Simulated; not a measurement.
## Bands by layer and vacuum level of monolayer T-ZrS2, strain +5 %

Wanted: the bands by layer, the work function or ionisation potential, and valence spectra of monolayer T-ZrS2, strain +5 %.

Method: DFT, PBEsol, plane-wave PAW, scalar-relativistic; PAW set soft_1.

### 1. Set-up

The cell holds 3 atoms: 2 S and 1 Zr. Cell: a = 3.811 Å, b = 3.811 Å, c = 17.916 Å, α = 90.0°, β = 90.0°, γ = 120.0°. It derives from ZrS2. How the cell was made: sheets cut from a layered crystal; 1 sheet; biaxial strain (%): 5. Regions: L1, 1 atom (1 S); L2, 1 atom (1 Zr); L3, 1 atom (1 S). Vacuum lies along c.

As a file:

```cif
data_structure
_symmetry_space_group_name_H-M 'P 1'
_symmetry_Int_Tables_number 1
_cell_length_a 3.8115
_cell_length_b 3.8115
_cell_length_c 17.9156
_cell_angle_alpha 90.000
_cell_angle_beta 90.000
_cell_angle_gamma 120.000
_cell_volume 225.40
loop_
_atom_site_label
_atom_site_type_symbol
_atom_site_fract_x
_atom_site_fract_y
_atom_site_fract_z
_atom_site_occupancy
S1 S 0.33333 0.66667 0.58137 1
Zr2 Zr 0.00000 0.00000 0.50000 1
S3 S 0.66667 0.33333 0.41863 1
```

### 2. Relaxing the atoms

The cut or typed positions aren't at rest, and spectra shift with geometry, so the relaxation comes first. A dispersion term is on.

File input.yaml:

```yaml
crystal:
  lattice:
    - [3.811498993, 0.0, 0.0]
    - [-1.905749496, 3.3008549543, 0.0]
    - [0.0, 0.0, 17.91564]
  atoms:
    - { symbol: S, position: [0.333333333, 0.666666667, 0.58137136] }
    - { symbol: Zr, position: [0.0, 0.0, 0.5] }
    - { symbol: S, position: [0.666666667, 0.333333333, 0.41862864] }
kpoints:
  mp_grid: { grid: [6, 6, 1] }
scf:
  occupations: { method: fermi_dirac, width: 0.02 }
  n_extra_bands: 8
hamiltonian:
  xc: pbesol
  pseudopotentials: { kind: paw, paw: { folder: soft_1 }, xc_functional: pbe }
  dispersion: d3bj
output:
  forces: true
  write_potential: true
  volumetric_format: []
relax:
  f_tol: 0.03
  max_steps: 45
```

Run with:

```
$ dft run input.yaml --threads 4 --pin off --max-ram 11264MiB --backend cpu --events-out ev --progress --plain --runs-dir out
```

Numbers of over 12 decimals in the logs are rounded to 6 here.

The log of the run:

```text
scf.n_extra_bands = 8 over 12 filled bands (N_el = 24.0): the run solves 20 bands
Engine: dft, x86_64-unknown-linux-gnu
Pseudopotentials: kind: paw
Pseudopotential: S, paw, valence charge 6, recommended cutoff 420 eV (normal), soft_1/S.paw
Pseudopotential: Zr, paw, valence charge 12, recommended cutoff 420 eV (normal), soft_1/Zr.paw
Functional definition: PBEsol
  exchange = pbesol_x
  correlation = pbesol_c
Crystal: 3 atoms, lattice volume = 225.400 Å³
Basis set: ecut = 420 eV, 4415 PW (Γ), exchange–correlation on 54×54×240 points (8 copies of the dense FFT grid, shifted against one another)
Bands: 20, of which v1, the nominal top of the filled ones, is band 12 counted from 1 (11 counted from 0)
Symmetry: 12 space group operations
Space group: P-3m1 (ITA 164), of the structure as read, at distance tolerance 6.1e-5 Å
k-points: 7 of 36
Non-local potential: S, projectors of the file, l = 0: 2, l = 1: 2, l = 2: 1
Non-local potential: Zr, projectors of the file, l = 0: 3, l = 1: 2, l = 2: 2, l = 3: 1
PAW form: soft (Blöchl's): semilocal exchange-correlation on the pseudo side does not see the compensation charge
PAW frozen core: S, regenerated for the run's functional, and the local potential with it (the file was generated under x = pbe(κ = 0.804, μ = 0.219515), c = pbe(β = 0.066725))
PAW frozen core: Zr, regenerated for the run's functional, and the local potential with it (the file was generated under x = pbe(κ = 0.804, μ = 0.219515), c = pbe(β = 0.066725))
PAW one-centre angular grid: S, 110 points (default); XC on 64 Gauss nodes
PAW one-centre angular grid: Zr, 590 points (default); XC on 64 Gauss nodes
Initial density: superposition of atomic densities (neutral atoms: chi_scale 0, normalization atom)
Initial wavefunctions: pseudopotential atomic-orbital guess
Functional: x = pbesol(κ = 0.804, μ = 0.123457), c = pbesol(β = 0.046)
SCF iter   1: F=—  HF=-5904.352203 eV  |F-HF|=—  |Δ(HF+E_count)|=         —  Δρ=2.83e-2  dr2=3.21e0  ethr=3.10e-3  ⟨swp⟩=9.7  Hψ=1023  notcnv=0
preconditioner: auto → none  [insulator: Δε(μ)=2.296 eV  Ē_g=10.008 eV  σ=0.020 eV  W_gap=1.00  n_scr=10 (ndim 8)  ℏωp=9.9 eV  f_vac=0.626  D(μ)=0.00/eV (n_scr^D=0)  ε∞_Penn≈2.0]
SCF iter   2: F=—  HF=-5903.828038 eV  |F-HF|=—  |Δ(HF+E_count)|=   5.24e-1  Δρ=2.05e-2  dr2=2.28e0  ethr=3.10e-3  ⟨swp⟩=4.7  Hψ=436  notcnv=0  defer=17
SCF iter   3: F=—  HF=-5903.492967 eV  |F-HF|=—  |Δ(HF+E_count)|=   3.35e-1  Δρ=8.75e-3  dr2=3.48e-1  ethr=3.10e-3  ⟨swp⟩=3.7  Hψ=298  notcnv=0  defer=17
SCF iter   4: F=—  HF=-5903.434187 eV  |F-HF|=—  |Δ(HF+E_count)|=   5.88e-2  Δρ=4.28e-3  dr2=3.27e-2  ethr=1.45e-3  ⟨swp⟩=2.3  Hψ=236  notcnv=0  defer=17
SCF iter   5: F=—  HF=-5903.431860 eV  |F-HF|=—  |Δ(HF+E_count)|=   2.33e-3  Δρ=5.32e-4  dr2=1.68e-3  ethr=1.36e-4  ⟨swp⟩=3.6  Hψ=229  notcnv=0  defer=18
SCF iter   6: F=—  HF=-5903.431665 eV  |F-HF|=—  |Δ(HF+E_count)|=   1.95e-4  Δρ=2.04e-4  dr2=2.29e-4  ethr=6.99e-6  ⟨swp⟩=2.0  Hψ=181  notcnv=0  defer=18
SCF iter   7: F=-5903.431626 eV  HF=-5903.431626 eV  |F-HF|=2.74e-8  |Δ(HF+E_count)|=   3.91e-5  Δρ=2.26e-5  dr2=6.17e-7  ethr=9.38e-8  ⟨swp⟩=11.6  Hψ=1110  notcnv=0
SCF 1 converged in 7 iterations: F = -5903.431626 eV  dr2 = 6.17e-7
  greatest PAW one-centre occupation: 0.995 electrons in one spin orbital (limit 2), on the Zr atom at site 1 (counted from 0), in its partial waves of l = 0
relax step   1: F+E_penalty+E_count = -5903.43162625 eV  Δ(F+E_penalty+E_count) = +0.000e0 eV  max|allowed force component| = 9.493e-1 eV/Å  Δτ_max = 0.0000 Å  (7 SCF iters, dr2 threshold 2.25e-5 eV, accepted)
Initial density: handed on by an earlier stage of this run
Initial wavefunctions: those handed on with the density
iter 1 solved again at ethr=8.33e-4 eV; its pass at ethr=3.10e-3 eV (dr2=2.00e-1 eV) is discarded
SCF iter   1: F=—  HF=-5903.503426 eV  |F-HF|=—  |Δ(HF+E_count)|=         —  Δρ=5.59e-3  dr2=2.44e-1  ethr=8.33e-4  ⟨swp⟩=1.0  Hψ=761  notcnv=0  defer=17
eigensolver tolerance schedule calibrated: the retry pair's looser diagonalisation under-reported the residual by θ = 0.18 (0.32/decade); ethr = c·dr2/N_el runs at the constant in force after the calibration composes with the one it found (an armed cap, an earlier calibration), c = 9.9e-3
preconditioner: auto → none  [insulator: Δε(μ)=1.384 eV  Ē_g=9.636 eV  σ=0.020 eV  W_gap=1.00  n_scr=10 (ndim 8)  ℏωp=9.9 eV  f_vac=0.662  D(μ)=0.00/eV (n_scr^D=0)  ε∞_Penn≈2.1]
SCF iter   2: F=—  HF=-5903.497187 eV  |F-HF|=—  |Δ(HF+E_count)|=   6.24e-3  Δρ=5.44e-3  dr2=2.20e-1  ethr=1.01e-4  ⟨swp⟩=5.4  Hψ=380  notcnv=0  defer=17
SCF iter   3: F=—  HF=-5903.446948 eV  |F-HF|=—  |Δ(HF+E_count)|=   5.02e-2  Δρ=1.27e-3  dr2=2.71e-3  ethr=9.12e-5  ⟨swp⟩=4.0  Hψ=379  notcnv=0  defer=19
SCF iter   4: F=—  HF=-5903.446480 eV  |F-HF|=—  |Δ(HF+E_count)|=   4.68e-4  Δρ=3.87e-4  dr2=2.21e-4  ethr=1.12e-6  ⟨swp⟩=3.0  Hψ=249  notcnv=0  defer=19
SCF iter   5: F=-5903.446468 eV  HF=-5903.446469 eV  |F-HF|=1.24e-6  |Δ(HF+E_count)|=   1.08e-5  Δρ=7.71e-5  dr2=7.91e-6  ethr=2.33e-8  ⟨swp⟩=11.4  Hψ=1102  notcnv=0
SCF 2 converged in 5 iterations: F = -5903.446468 eV  dr2 = 7.91e-6
relax step   2: F+E_penalty+E_count = -5903.44646793 eV  Δ(F+E_penalty+E_count) = -1.484e-2 eV  max|allowed force component| = 9.145e-1 eV/Å  Δτ_max = 0.1950 Å  (5 SCF iters, dr2 threshold 5.63e-5 eV, accepted)
SCF iter   1: F=—  HF=-5903.541122 eV  |F-HF|=—  |Δ(HF+E_count)|=         —  Δρ=2.57e-3  dr2=5.50e-2  ethr=1.83e-3  ⟨swp⟩=4.1  Hψ=442  notcnv=0  defer=18
preconditioner: auto → none  [insulator: Δε(μ)=1.644 eV  Ē_g=9.480 eV  σ=0.020 eV  W_gap=1.00  n_scr=10 (ndim 8)  ℏωp=9.9 eV  f_vac=0.652  D(μ)=0.00/eV (n_scr^D=0)  ε∞_Penn≈2.1]
SCF iter   2: F=—  HF=-5903.544093 eV  |F-HF|=—  |Δ(HF+E_count)|=   2.97e-3  Δρ=2.98e-3  dr2=7.15e-2  ethr=2.29e-4  ⟨swp⟩=4.1  Hψ=361  notcnv=0  defer=17
SCF iter   3: F=—  HF=-5903.529351 eV  |F-HF|=—  |Δ(HF+E_count)|=   1.47e-2  Δρ=5.76e-4  dr2=7.93e-4  ethr=2.29e-4  ⟨swp⟩=2.7  Hψ=211  notcnv=0  defer=17
SCF iter   4: F=—  HF=-5903.529358 eV  |F-HF|=—  |Δ(HF+E_count)|=   6.99e-6  Δρ=2.14e-4  dr2=9.26e-5  ethr=3.31e-6  ⟨swp⟩=3.0  Hψ=224  notcnv=0  defer=17
SCF iter   5: F=-5903.529342 eV  HF=-5903.529344 eV  |F-HF|=1.28e-6  |Δ(HF+E_count)|=   1.43e-5  Δρ=5.07e-5  dr2=3.69e-6  ethr=2.18e-7  ⟨swp⟩=13.1  Hψ=1061  notcnv=0
SCF 3 converged in 5 iterations: F = -5903.529342 eV  dr2 = 3.69e-6
relax step   3: F+E_penalty+E_count = -5903.52934241 eV  Δ(F+E_penalty+E_count) = -8.287e-2 eV  max|allowed force component| = 9.481e-2 eV/Å  Δτ_max = 0.0827 Å  (5 SCF iters, dr2 threshold 5.23e-5 eV, accepted)
SCF iter   1: F=—  HF=-5903.530381 eV  |F-HF|=—  |Δ(HF+E_count)|=         —  Δρ=3.34e-4  dr2=8.28e-4  ethr=3.51e-5  ⟨swp⟩=3.0  Hψ=365  notcnv=0  defer=18
preconditioner: auto → none  [insulator: Δε(μ)=1.568 eV  Ē_g=9.447 eV  σ=0.020 eV  W_gap=1.00  n_scr=10 (ndim 8)  ℏωp=9.9 eV  f_vac=0.651  D(μ)=0.00/eV (n_scr^D=0)  ε∞_Penn≈2.1]
SCF iter   2: F=—  HF=-5903.530417 eV  |F-HF|=—  |Δ(HF+E_count)|=   3.61e-5  Δρ=3.54e-4  dr2=1.01e-3  ethr=3.45e-6  ⟨swp⟩=2.7  Hψ=302  notcnv=0  defer=18
SCF iter   3: F=—  HF=-5903.530207 eV  |F-HF|=—  |Δ(HF+E_count)|=   2.10e-4  Δρ=7.71e-5  dr2=1.17e-5  ethr=3.45e-6  ⟨swp⟩=2.0  Hψ=157  notcnv=0  defer=18
SCF iter   4: F=—  HF=-5903.530266 eV  |F-HF|=—  |Δ(HF+E_count)|=   5.91e-5  Δρ=2.77e-5  dr2=1.52e-6  ethr=4.86e-8  ⟨swp⟩=2.0  Hψ=173  notcnv=0  defer=18
SCF iter   5: F=-5903.530265 eV  HF=-5903.530265 eV  |F-HF|=2.26e-8  |Δ(HF+E_count)|=   2.21e-7  Δρ=5.05e-6  dr2=4.78e-8  ethr=4.17e-10  ⟨swp⟩=9.9  Hψ=962  notcnv=0
SCF 4 converged in 5 iterations: F = -5903.530265 eV  dr2 = 4.78e-8
relax step   4: F+E_penalty+E_count = -5903.53026547 eV  Δ(F+E_penalty+E_count) = -9.231e-4 eV  max|allowed force component| = 4.154e-3 eV/Å  Δτ_max = 0.0102 Å  (5 SCF iters, accepted)
NSCF: frozen V_eff on 7 k-points
the band table was solved once a step of the walk had ended and its energy, with any forces and stress, was formed, with the checks that follow a solve (1281 applications of the Hamiltonian). They found nothing against the state; the energy, forces and stress were not computed again (output.eigenvalues in the input reference)
SCF converged after 5 iterations
Free energy (F): -5903.530265 eV
Harris-Foulkes:  -5903.530265 eV  (|F-HF|=2.26e-8)
Internal energy: -5903.530265 eV  (E = F + TS)
E sigma→0 (E₀):  -5903.530265 eV
Fermi energy:    -1.813725 eV
--- Per-component energies (eV) ---
  E_band       = -389.227364
  E_kinetic    = 523.769069
  E_local      = -8623.142443  (includes V_loc(G=0)·N_el)
  E_nonlocal   = 143.245283
  E_hartree    = 4013.566737
  E_xc         = -328.914772
  E_vxc        = -346.381147  (∫ρ·V_xc dr)
  E_paw        = -4093.627070  (= ΣΔE_a)
  E_vpaw       = -113.858448  (= ΣTr[D̂ρ^β])
  E_aug_tail   = -0.000023  (compensation charges beyond the density's cutoff)
  E_ewald      = 2461.827223
  E_disp       = -0.543887  (pairwise vdW)
  E_core_change = 0.289620  (= ΣΔE_core)
  E_smearing   = -0.000000  (= −TS)
  E_closure    = -0.000000  (closes the sum)
  Σ components = -5903.530265   (vs F -5903.530265, Δ=0.00e0)
--- Forces (eV/Å), atoms counted from 1 ---
  atom   1  S      0.00000000    -0.00000000    -0.00415395
  atom   2  Zr     0.00000000     0.00000000     0.00000000
  atom   3  S      0.00000000     0.00000000     0.00415395
  max |Σ_I F_I| component: 1.85e-17 eV/Å
--- Band table (eV; the first three rows and the last of 7) ---
  k-point 0: bands = [... 8 lower, -5.3427, -3.0386, -2.5908, -2.5908, -0.9345, -0.9345, 0.3087, 2.9198, ... 4 higher]
  k-point 1: bands = [... 8 lower, -5.1713, -3.8324, -3.1335, -2.6797, -0.7923, -0.2464, 0.5881, 1.9899, ... 4 higher]
  k-point 2: bands = [... 8 lower, -4.9137, -4.5685, -3.5851, -2.9686, -0.9328, 0.3857, 0.7296, 2.4408, ... 4 higher]
  k-point 6: bands = [... 8 lower, -5.5304, -4.0285, -4.0285, -3.8340, -0.4865, 0.5898, 0.5898, 2.6399, ... 4 higher]
--- Relaxed structure (4 steps of the walk, 4 accepted, 0 SCFs on fresh bases) ---
  F+E_penalty+E_count = -5903.53026547 eV   max|allowed force component| = 4.154e-3 eV/Å
  atoms:
    - { symbol: S, position: [0.333333, 0.666667, 0.575672] }
    - { symbol: Zr, position: [0, 0, 0.5] }
    - { symbol: S, position: [0.666667, 0.333333, 0.424328] }
```

Wall time 1.7 s (4 threads of Intel Xeon Platinum 8375C at 2.90GHz (Ice Lake), shared host); peak memory 0.52 GiB.

Relaxation path:

```tsv
step	energy less that of the first step (eV)	largest force component (eV/Å)
1	0.0000	0.9493
2	-0.0148	0.9145
3	-0.0977	0.0948
4	-0.0986	0.0042
```

Forces are held to the 12 operations that the run works with; a distortion that breaks them can't arise in this run.

The atoms that moved most (Å):

```tsv
atom	dx	dy	dz	length
S3	0.000	0.000	0.102	0.102
S1	0.000	0.000	-0.102	0.102
```

Final coordinates:

```cif
data_structure
_symmetry_space_group_name_H-M 'P 1'
_symmetry_Int_Tables_number 1
_cell_length_a 3.8115
_cell_length_b 3.8115
_cell_length_c 17.9156
_cell_angle_alpha 90.000
_cell_angle_beta 90.000
_cell_angle_gamma 120.000
_cell_volume 225.40
loop_
_atom_site_label
_atom_site_type_symbol
_atom_site_fract_x
_atom_site_fract_y
_atom_site_fract_z
_atom_site_occupancy
S1 S 0.33333 0.66667 0.57567 1
Zr2 Zr 0.00000 0.00000 0.50000 1
S3 S 0.66667 0.33333 0.42433 1
```

This step gave:

```
free energy                                                         : -5903.5303 eV
Fermi energy                                                        : -1.814 eV
symmetry operations                                                 : 12
gap on the k-mesh                                                   : 1.562 eV
ionisation potential, upper face                                    : 6.646 eV
upper vacuum level less the lowest empty level (Kohn–Sham affinity) : 5.084 eV
ionisation potential, lower face                                    : 6.646 eV
```

The relaxation ends 33 meV an atom lower, with a largest force component of 0.0042 eV/Å.

[end of part 1 of 2]

[Logs are printed without paths, hosts, clocks, repeated set-up lines and the standing remarks that a program may print on its own settings, such as how far it seeks lower states.]

[Hosts, paths, dates, database ids (printed as entryN), source tags and the programs' standing remarks are cut or masked in the printed files.]

[Maps of the electrostatic potential energy from the program leave out the sawtooth potential of an applied field or a dipole correction, so their vacuum need not be flat; work functions include it.]
